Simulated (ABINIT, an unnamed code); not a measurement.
# AlN (P6_3mc): one GW calculation in two programs, part 2 of 2

Wanted: a cross-check of GW on AlN (P6_3mc) between programs and kinds of potentials.

ABINIT 10.8.3.22 (patched build) and the unnamed code; LDA and many-body steps on it, plane waves. Known limits of the many-body steps: not at the basis limit; coarse k mesh.

So far. Step 3 (Screening, 3×3×2 mesh, 58 bands, screening to 141.5 eV): Local fields lower ε∞ by 9 %. On a Γ-centred mesh this coarse the value itself is usually too large, while a short band sum pulls it down. Step 4 (ABINIT, norm-conserving, Godby-Needs plasmon pole): The gap on the mesh goes from 4.26 eV to 5.59 eV, a correction of +1.34 eV.

The database entry behind the starting cell differs from later determinations by our own check (inner coordinate u about 0.002 short), so it need not match the best structure at ambient conditions.

### 6. ABINIT, norm-conserving, contour deformation

This step: G0W0 on LDA, plane waves, norm-conserving pseudopotentials.

Contents of run.abi:

```
acell 3*1.0 Angstrom
rprim 
  3.113000000011 -0.000000000003 0.000000000000
  -1.556500000003 2.695937081992 0.000000000000
  0.000000000000 0.000000000000 4.981000000000
ntypat 2
znucl 13 7
natom 4
typat 1 1 2 2
xred 
  0.333333333333 0.666666666667 0.000000000000
  0.666666666667 0.333333333333 0.500000000000
  0.333333333333 0.666666666667 0.380000000000
  0.666666666667 0.333333333333 0.880000000000
pp_dirpath "pseudos"
pseudos "Al.upf, N.upf"
ecut 36
ngkpt 3 3 2
nshiftk 1
shiftk 0 0 0
kptopt 1
chksymbreak 0
istwfk *1
occopt 1
irdwfk 1
optdriver 4
nband 58
gwcalctyp 2
ecutsigx 36
symsigma 1
nkptgw 1
kptgw 
  0.0000000000 0.0000000000 0.0000000000
bdgw 
  6 10
ecuteps 5.2
irdscr 1
indata_prefix "in"
outdata_prefix "out"
tmpdata_prefix "tmp"
```

Command:

```bash
$ abinit run.abi > log
```

Numbers of over 12 decimals in the logs are rounded to 6 here.

Log:

```text
.Version 10.8.3.22 of ABINIT. v10.8.2 released Aug 2026.

 Symmetries : space group P6_3 m c (#186); Bravais hP (primitive hexag.)
[... echo of the input left out ...]
== DATASET  1 ==================================================================
-   mpi_nproc: 1, omp_nthreads: -1 (-1 if OMP is not activated)

--- !DatasetInfo
iteration_state: {dtset: 1, }
dimensions: {natom: 4, nkpt: 6, mband: 58, nsppol: 1, nspinor: 1, nspden: 1, mpw: 2934, }
cutoff_energies: {ecut:  36.0, pawecutdg:  -1.0, }
electrons: {nelect:   1.60000000E+01, charge:   0.00000000E+00, occopt:   1.00000000E+00, tsmear:   1.00000000E-02, }

 SIGMA: Calculation of the GW corrections

 Based on a program developped by R.W. Godby, V. Olevano, G. Onida, and L. Reining.
 Incorporated in ABINIT by V. Olevano, G.-M. Rignanese, and M. Torrent.
.Using double precision arithmetic ; gwpc =  8

[... cell and pseudopotentials left out ...]
--------------------------------------------------------------------------------

 ==== K-mesh for the wavefunctions ====
 Number of points in the irreducible wedge :     6
[... list of points left out ...]
 Together with 12 symmetry operations and time-reversal symmetry
 yields    18 points in the full Brillouin Zone.

 ==== Q-mesh for screening function ====
 Number of points in the irreducible wedge :     6
[... list of points left out ...]
 Together with 12 symmetry operations and time-reversal symmetry
 yields    18 points in the full Brillouin Zone.

 vcoul_init : cutoff-mode = AUXILIARY_FUNCTION
 q-points for optical limit:   1
     1)      0.000010    0.000020    0.000030
 setmesh: FFT mesh size selected  =    27x   27x   54
          total number of points  =        39366

 Number of electrons calculated from density =   16.0000; Expected =   16.0000
[...]
number of symmetry operations                      12
 number of k-points in BZ                           18
 number of q-points in BZ                           18
 number of frequencies for dSigma/dE                 9
 frequency step for dSigma/dE [eV]                0.25
 number of omega for Sigma on real axis              0
 max omega for Sigma on real axis  [eV]           0.00
 zcut for avoiding poles [eV]                     0.10

 EPSILON^-1 parameters (SCR file):
 dimension of the eps^-1 matrix on file            147
 dimension of the eps^-1 matrix used               147
 number of plane-waves for wavefunctions          2863
 number of bands                                    58
 number of q-points in IBZ                           6
 number of frequencies                              24
 number of real frequencies                         16
 number of imag frequencies                          8

 matrix elements of self-energy operator (all in [eV])

 Perturbative Calculation

--- !SelfEnergy_ee
iteration_state: {dtset: 1, }
kpoint     : [   0.000,    0.000,    0.000, ]
spin       : 1
KS_gap     :    4.255
QP_gap     :    5.622
Delta_QP_KS:    1.367
data: !SigmaeeData |
     Band     E0 <VxcDFT>   SigX SigC(E0)      Z dSigC/dE  Sig(E)    E-E0       E
        6   5.481 -16.826 -20.889   3.577   0.776  -0.289 -17.204  -0.377   5.104
        6   0.000   0.000   0.000   0.000   0.000   0.000   0.000   0.000   0.000
        7   5.481 -16.826 -20.889   3.577   0.776  -0.289 -17.204  -0.377   5.104
[...]
10  12.222 -11.070  -5.601  -4.087   0.812  -0.232  -9.948   1.121  13.343
       10   0.000   0.000   0.000  -0.001   0.000   0.000  -0.000  -0.000  -0.000

== END DATASET(S) ==============================================================
================================================================================

 -outvars: echo values of variables after computation  --------
           etotal      0.0000000000E+00
            nband          58
             nkpt           6
          spgroup         186
 [... the other variables as echoed above ...]

 Calculation completed.
```

This step gave:

| Quantity | Value |
| --- | --- |
| G0W0 gap on the points computed | 5.623 eV |
| starting gap on the mesh | 4.255 eV |
| k of the valence top | 0, 0, 0 |
| k of the conduction bottom | 0, 0, 0 |
| Z at the valence top | 0.777 |
| Z at the conduction bottom | 0.804 |
| least direct G0W0 gap on the computed points | 5.623 eV |

Against G0W0 in ABINIT (3×3×2 mesh, 58 bands, screening to 141.5 eV, Godby-Needs plasmon pole), the gap moves by +0.029 eV.

### 7. The unnamed code, norm-conserving, Godby-Needs plasmon pole

This step: unnamed code; G0W0 on LDA, plane waves, norm-conserving pseudopotentials.

G0W0 replaces the xc potential by the self-energy, built once from these orbitals. Only a window of levels is corrected, while the sums run over the empty bands that the input names.

Contents of input.yaml:

```yaml
crystal:
  lattice:
    - [3.113, 0.0, 0.0]
    - [-1.5565, 2.695937082, 0.0]
    - [0.0, 0.0, 4.981]
  atoms:
    - { symbol: Al, position: [0.3333333333, 0.6666666667, 0.0] }
    - { symbol: Al, position: [0.6666666667, 0.3333333333, 0.5] }
    - { symbol: "N", position: [0.3333333333, 0.6666666667, 0.38] }
    - { symbol: "N", position: [0.6666666667, 0.3333333333, 0.88] }
kpoints:
  mp_grid: { grid: [3, 3, 2] }
hamiltonian:
  xc: lda
  pseudopotentials: { kind: nc, accuracy: standard }
scf:
  occupations: { method: fixed }
gw:
  n_empty_bands: 50
  ecut_chi: 141.5
  qp_bands: [v2, c2]
  qp_kpoints: [[0.0, 0.0, 0.0]]
  screening: { model: godby_needs }
  pair_densities: pseudo
  plasmon_pole_fit_frequency: 22.9728
basis:
  ecutwfc: 979.61
```

Command:

```bash
$ dft run input.yaml --threads 1 --pin off --max-ram 1382MiB --backend cpu --events-out ev --progress --plain --runs-dir out
```

Log:

```text
Warning: basis.ecutwfc = 979.61 eV is below the records' recommended 1142.878222 eV, and the density's cutoff is lower with it unless basis.ecutrho_ratio is high enough to keep the records' density cutoff: compare with a run at a higher cutoff
Engine: dft, aarch64-unknown-linux-gnu
Pseudopotentials: kind: nc
Pseudopotential: Al, nc, valence charge 3, recommended cutoff 598.650497 eV (normal), Al.nc.paw (PseudoDojo's, or run here from an input of PseudoDojo's; its table is named by hamiltonian.pseudopotentials.accuracy)
Pseudopotential: N, nc, valence charge 5, recommended cutoff 1142.878222 eV (normal), N.nc.paw (PseudoDojo's, or run here from an input of PseudoDojo's; its table is named by hamiltonian.pseudopotentials.accuracy)
Functional definition: SPW92
  exchange = slater_x
  correlation = pw_c
Crystal: 4 atoms, lattice volume = 41.803 Å³
Basis set: ecut = 979.61 eV, 2863 PW (Γ)
Bands: 12, of which v1, the nominal top of the filled ones, is band 8 counted from 1 (7 counted from 0)
Symmetry: 12 space group operations
Space group: P63mc (ITA 186), of the structure as read, at distance tolerance 3.5e-5 Å
k-points: 6 of 18
Non-local potential: Al, projectors of the file, l = 0: 2, l = 1: 2, l = 2: 2
Non-local potential: N, projectors of the file, l = 0: 2, l = 1: 2
Initial density: superposition of atomic densities (chi_scale 0.1, normalization cell, long waves kept (reshape's long-wave potential 0.00 eV rms))
Initial wavefunctions: pseudopotential atomic-orbital guess
Functional: x = slater, c = lda
SCF iter   1: F=—  HF=-701.960434 eV  |F-HF|=—  |Δ(HF+E_count)|=         —  Δρ=1.45e-1  dr2=1.04e1  ethr=3.10e-3  ⟨swp⟩=5.2  Hψ=413  notcnv=0  defer=12
preconditioner: auto → none  [insulator: Δε(μ)=5.678 eV  Ē_g=14.222 eV  n_scr=2 (ndim 8)  ℏωp=23.0 eV  f_vac=0.000  ε∞_Penn≈3.6]
SCF iter   2: F=—  HF=-699.189900 eV  |F-HF|=—  |Δ(HF+E_count)|=    2.77e0  Δρ=7.52e-2  dr2=1.40e0  ethr=3.10e-3  ⟨swp⟩=4.5  Hψ=254  notcnv=0  defer=10
SCF iter   3: F=—  HF=-698.791237 eV  |F-HF|=—  |Δ(HF+E_count)|=   3.99e-1  Δρ=2.15e-2  dr2=9.89e-2  ethr=3.10e-3  ⟨swp⟩=2.7  Hψ=181  notcnv=0  defer=12
SCF iter   4: F=—  HF=-698.767721 eV  |F-HF|=—  |Δ(HF+E_count)|=   2.35e-2  Δρ=1.40e-3  dr2=2.56e-4  ethr=6.18e-4  ⟨swp⟩=2.0  Hψ=83  notcnv=0  defer=12
SCF iter   5: F=—  HF=-698.767602 eV  |F-HF|=—  |Δ(HF+E_count)|=   1.19e-4  Δρ=1.95e-4  dr2=8.40e-6  ethr=1.60e-6  ⟨swp⟩=2.0  Hψ=120  notcnv=0  defer=12
SCF iter   6: F=-698.767601 eV  HF=-698.767601 eV  |F-HF|=8.84e-9  |Δ(HF+E_count)|=   7.96e-7  Δρ=1.93e-5  dr2=5.70e-8  ethr=6.25e-10  ⟨swp⟩=5.7  Hψ=416  notcnv=0
SCF 1 converged in 6 iterations: F = -698.767601 eV  dr2 = 5.70e-8
NSCF: frozen V_eff on 6 k-points
G₀W₀ screening: q 1/6
[... further progress lines ...]
NSCF: frozen V_eff on 1 k-points
NSCF: frozen V_eff on 1 k-points
SCF converged after 6 iterations
Free energy (F): -698.767601 eV
Harris-Foulkes:  -698.767601 eV  (|F-HF|=8.84e-9)
Internal energy: -698.767601 eV  (E = F + TS)
E sigma→0 (E₀):  -698.767601 eV
Fermi energy:    6.846193 eV
--- Per-component energies (eV) ---
  E_band       = 26.668265
  E_kinetic    = 447.528579
  E_local      = -437.251860  (includes V_loc(G=0)·N_el)
  E_nonlocal   = -39.719755
  E_hartree    = 153.616557
  E_xc         = -231.277851
  E_vxc        = -251.125060  (∫ρ·V_xc dr)
  E_ewald      = -591.663270
  E_smearing   = -0.000000  (= −TS)
  E_closure    = -0.000000  (closes the sum)
  Σ components = -698.767601   (vs F -698.767601, Δ=0.00e0)
--- Band table (eV; the first three rows and the last of 6) ---
  k-point 0: bands = [... 4 lower, 6.0123, 6.6748, 6.6748, 6.8462, 11.0776, 13.3678, 17.3007, 17.7928]
  k-point 1: bands = [... 4 lower, 6.3339, 6.3339, 6.3339, 6.3339, 13.2482, 13.2482, 16.9797, 16.9797]
  k-point 2: bands = [... 4 lower, 3.5344, 5.0105, 5.9622, 6.3284, 12.9488, 13.4239, 14.7062, 17.0025]
  k-point 5: bands = [... 4 lower, 2.9579, 2.9579, 6.0523, 6.0523, 14.1416, 14.1416, 14.5714, 14.5714]
--- G₀W₀: ω_p = 22.9728 eV, 18 q-points, 50 empty bands' worth ---
  eigenvalues of the whole cell's RPA ε∞ on this k-mesh (on a slab, of 1 + 4πα/V) = 4.5443, 5.3210, 5.3210; static W/v taken at q = 0 is 0.196155
  GN-PPA: 124844/457837 pairs with Re ω̃² < 0 across q-mesh
  bands read: the sum over 58 bands ends inside a degenerate multiplet in 1 slot, whose members it reads at an even weight; the widest, k=1: bands 57 to 60 (counted from 1) at 2/4 each
    ik  band        ε_KS         Σx   Σc(E_QP)       V_xc       Z   E_QP_lin       E_QP  E_QP is
     0     7      6.6748   -21.2666     3.9132   -16.8031  0.7867     6.1226     6.1245  root
     0     8      6.8462   -21.0936     3.7186   -16.8963  0.7878     6.3661     6.3675  root
     0     9     11.0776    -7.8034    -4.0207   -12.7463  0.8117    12.0045    11.9998  root
     0    10     13.3678    -5.6166    -4.4811   -11.0828  0.8203    14.3588    14.3528  root
```

Run time: 5.8 s. Hardware: 1 thread; peak memory 0.27 GiB.

This step gave:

| Item | Value |
| --- | --- |
| G0W0 gap on the points computed | 5.632 eV |
| starting gap on the mesh | 4.231 eV |
| Z at the valence top | 0.7878 |
| Z at the conduction bottom | 0.8117 |
| k of the valence top | 0, 0, 0 |
| k of the conduction bottom | 0, 0, 0 |
| gap by the linearised equation | 5.638 eV |

Against G0W0 in ABINIT (3×3×2 mesh, 58 bands, screening to 141.5 eV, Godby-Needs plasmon pole), the gap moves by +0.038 eV.

### 8. The unnamed code, PAW, contour deformation

This step: G0W0 on LDA, plane waves, PAW.

input.yaml, the sections that differ from step 7:

```yaml
hamiltonian:
  xc: lda
gw:
  n_empty_bands: 50
  ecut_chi: 141.5
  qp_bands: [v2, c2]
  qp_kpoints: [[0.0, 0.0, 0.0]]
  screening: { model: contour_deformation }
# crystal, kpoints, scf: as in step 7
# basis: removed
```

Log:

```text
[...]
Crystal: 4 atoms, lattice volume = 41.803 Å³
Basis set: ecut = 420 eV, 809 PW (Γ)
Bands: 12, of which v1, the nominal top of the filled ones, is band 8 counted from 1 (7 counted from 0)
Symmetry: 12 space group operations
[...]
k-points: 6 of 18
[...]
SCF iter   1: F=—  HF=-1779.515016 eV  |F-HF|=—  |Δ(HF+E_count)|=         —  Δρ=6.42e-3  dr2=1.68e-2  ethr=1.77e-3  ⟨swp⟩=4.7  Hψ=395  notcnv=0  defer=10
[...]
SCF iter   6: F=-1779.509603 eV  HF=-1779.509603 eV  |F-HF|=1.58e-10  |Δ(HF+E_count)|=   2.28e-8  Δρ=1.33e-6  dr2=4.58e-10  ethr=5.50e-10  ⟨swp⟩=2.8  Hψ=338  notcnv=0
SCF 1 converged in 6 iterations: F = -1779.509603 eV  dr2 = 4.58e-10
[...]
NSCF: frozen V_eff on 6 k-points
G₀W₀ screening: q 1/6
[... further progress lines ...]
[...]
SCF converged after 6 iterations
Free energy (F): -1779.509603 eV
[...]
Internal energy: -1779.509603 eV  (E = F + TS)
E sigma→0 (E₀):  -1779.509603 eV
Fermi energy:    6.875843 eV
[...]
--- Band table (eV; the first three rows and the last of 6) ---
  k-point 0: bands = [... 4 lower, 6.0454, 6.7040, 6.7040, 6.8758, 11.0903, 13.3900, 17.3362, 17.8016]
  k-point 1: bands = [... 4 lower, 6.3647, 6.3647, 6.3647, 6.3647, 13.2711, 13.2711, 17.0126, 17.0126]
  k-point 2: bands = [... 4 lower, 3.5658, 5.0475, 5.9952, 6.3609, 12.9687, 13.4276, 14.7253, 17.0269]
  k-point 5: bands = [... 4 lower, 2.9956, 2.9956, 6.0879, 6.0879, 14.1511, 14.1511, 14.5811, 14.5811]
--- G₀W₀: contour deformation, 5 samples at zero and on the imaginary axis and 1 off it, 18 q-points, 50 empty bands' worth ---
[...]
0     7      6.7040   -21.9755     3.7915   -17.8417  0.7770     6.3605     6.3616  root
     0     8      6.8758   -21.8310     3.5894   -17.9731  0.7780     6.6067     6.6074  root
     0     9     11.0903    -9.5564    -4.0544   -14.7630  0.8062    12.2541    12.2425  root
     0    10     13.3900    -7.7647    -4.5301   -13.6307  0.8136    14.7436    14.7259  root
```

Wall time 2.6 s (1 thread); peak memory 0.25 GiB.

Numbers from this step:

| Property | Result |
| --- | --- |
| G0W0 gap on the points computed | 5.635 eV |
| starting gap on the mesh | 4.214 eV |
| Z at the valence top | 0.7780 |
| Z at the conduction bottom | 0.8062 |
| k of the valence top | 0, 0, 0 |
| k of the conduction bottom | 0, 0, 0 |
| gap by the linearised equation | 5.647 eV |

Against G0W0 in ABINIT (3×3×2 mesh, 58 bands, screening to 141.5 eV, contour deformation), the gap moves by +0.012 eV.

### 9. The unnamed code, norm-conserving, contour deformation

This step: G0W0 on LDA, plane waves, norm-conserving pseudopotentials.

input.yaml: that of step 8 with these lines changed.

```diff
@@ -14,2 +14,3 @@
   xc: lda
+  pseudopotentials: { kind: nc, accuracy: standard }
 scf:
@@ -22 +23,4 @@
   screening: { model: contour_deformation }
+  pair_densities: pseudo
+basis:
+  ecutwfc: 979.61
```

Log:

```text
[...]
Crystal: 4 atoms, lattice volume = 41.803 Å³
Basis set: ecut = 979.61 eV, 2863 PW (Γ)
Bands: 12, of which v1, the nominal top of the filled ones, is band 8 counted from 1 (7 counted from 0)
Symmetry: 12 space group operations
[...]
k-points: 6 of 18
[...]
k-point 5: bands = [... 4 lower, 2.9579, 2.9579, 6.0523, 6.0523, 14.1416, 14.1416, 14.5714, 14.5714]
[...]
0     7      6.6748   -21.2666     3.8916   -16.8031  0.7767     6.0996     6.1029  root
     0     8      6.8462   -21.0936     3.6932   -16.8963  0.7777     6.3396     6.3421  root
     0     9     11.0776    -7.8034    -4.0255   -12.7463  0.8045    12.0022    11.9950  root
     0    10     13.3678    -5.6166    -4.4895   -11.0828  0.8121    14.3535    14.3444  root
[key lines of the parts left out:]
SCF converged after 6 iterations
Free energy (F): -698.767601 eV
Fermi energy:    6.846193 eV
```

The job ended after 5.8 s (1 thread; peak memory 0.27 GiB).

This step gave:

```
G0W0 gap on the points computed : 5.653 eV
starting gap on the mesh        : 4.231 eV
k of the valence top            : 0, 0, 0
k of the conduction bottom      : 0, 0, 0
gap by the linearised equation  : 5.663 eV
```

Against G0W0 in ABINIT (3×3×2 mesh, 58 bands, screening to 141.5 eV, contour deformation), the gap moves by +0.030 eV.

### 10. Side by side

Times are wall times on the hardware named with each run, good to a factor of about two.

```csv
run,mesh,bands,screening cutoff (eV),DFT gap (eV),gap on the mesh (eV),direct (eV),ε∞ used,time
"ABINIT, norm-conserving, Godby-Needs plasmon pole",3×3×2,58,141.5,4.255,5.594,5.594,5.05,-
"ABINIT, norm-conserving, contour deformation",3×3×2,58,141.5,4.255,5.623,5.623,5.06,-
"unnamed code, norm-conserving, Godby-Needs plasmon pole",3×3×2,58,141.5,4.231,5.632,-,5.06,5.8 s
"unnamed code, PAW, contour deformation",3×3×2,58,141.5,4.214,5.635,-,5.11,2.6 s
"unnamed code, norm-conserving, contour deformation",3×3×2,58,141.5,4.231,5.653,-,5.06,5.8 s
```

### 11. Results

```
ABINIT, norm-conserving, Godby-Needs plasmon pole : 5.594 eV
ABINIT, norm-conserving, contour deformation      : 5.623 eV
unnamed code, norm-conserving, Godby-Needs plasmon pole : 5.632 eV
unnamed code, PAW, contour deformation                  : 5.635 eV
unnamed code, norm-conserving, contour deformation      : 5.653 eV
known limits                                      : not at the basis limit; coarse k mesh
```

unnamed code, norm-conserving, Godby-Needs plasmon pole lies +0.038 eV from ABINIT, norm-conserving, Godby-Needs plasmon pole; the starts differ by −0.024 eV and the shifts by +0.062 eV. The unnamed code solves the quasiparticle equation for its root while ABINIT linearises it; linearised, the unnamed code gives 5.638 eV, +0.044 eV from ABINIT. The unnamed code, PAW, contour deformation lies +0.012 eV from ABINIT, norm-conserving, contour deformation; the starts differ by −0.041 eV and the shifts by +0.053 eV. The unnamed code solves the quasiparticle equation for its root while ABINIT linearises it; linearised, the unnamed code gives 5.647 eV, +0.024 eV from ABINIT. The unnamed code, norm-conserving, contour deformation lies +0.030 eV from ABINIT, norm-conserving, contour deformation; the starts differ by −0.024 eV and the shifts by +0.054 eV. The unnamed code solves the quasiparticle equation for its root while ABINIT linearises it; linearised, the unnamed code gives 5.663 eV, +0.040 eV from ABINIT. Rows with PAW differ in potentials and in the treatment of core-valence exchange; only pairs with norm-conserving files and the same frequency model test the programs themselves. The unnamed code builds its density on the GW mesh itself and its time holds the whole chain; ABINIT read a density from a denser mesh. Bands and cutoff are finite, so the gap is not at the basis limit. The miss can reach some tenths of an eV and take either sign; the mesh is an error of its own. In the G0W0 runs levels were corrected at 1 k point alone, so a gap called «on the mesh» is the least over those, and an edge elsewhere would be missed. The 3×3×2 mesh is coarse for this cell (its supercell is 9 Å along the shortest edge). The RPA ε∞ on it, from the LDA start, is 4.54 and 5.32; such meshes misread the long-range screening, most where the gap is narrow.

[Paths, hosts, dates, memory and timing lines, banners, echoed tables and standing remarks are left out of the program output.]

[Logs are printed without paths, hosts, clocks, repeated set-up lines and the standing remarks that a program may print on its own settings, such as how far it seeks lower states.]

[Runs of the session that timed out or met a known fault of the program may be left out.]

[Hosts, paths, dates, database ids (printed as entryN), source tags and the programs' standing remarks are cut or masked in the printed files.]

[G0W0 gaps are taken among the corrected bands and points alone; a level outside them can change the order at an edge.]

[Where the unnamed code stands beside ABINIT at settings called matched, ABINIT's density can come from a denser mesh and the files from another edition; pairs whose starting gaps differed by over 0.03 eV were left out, so agreement reads better than it is.]
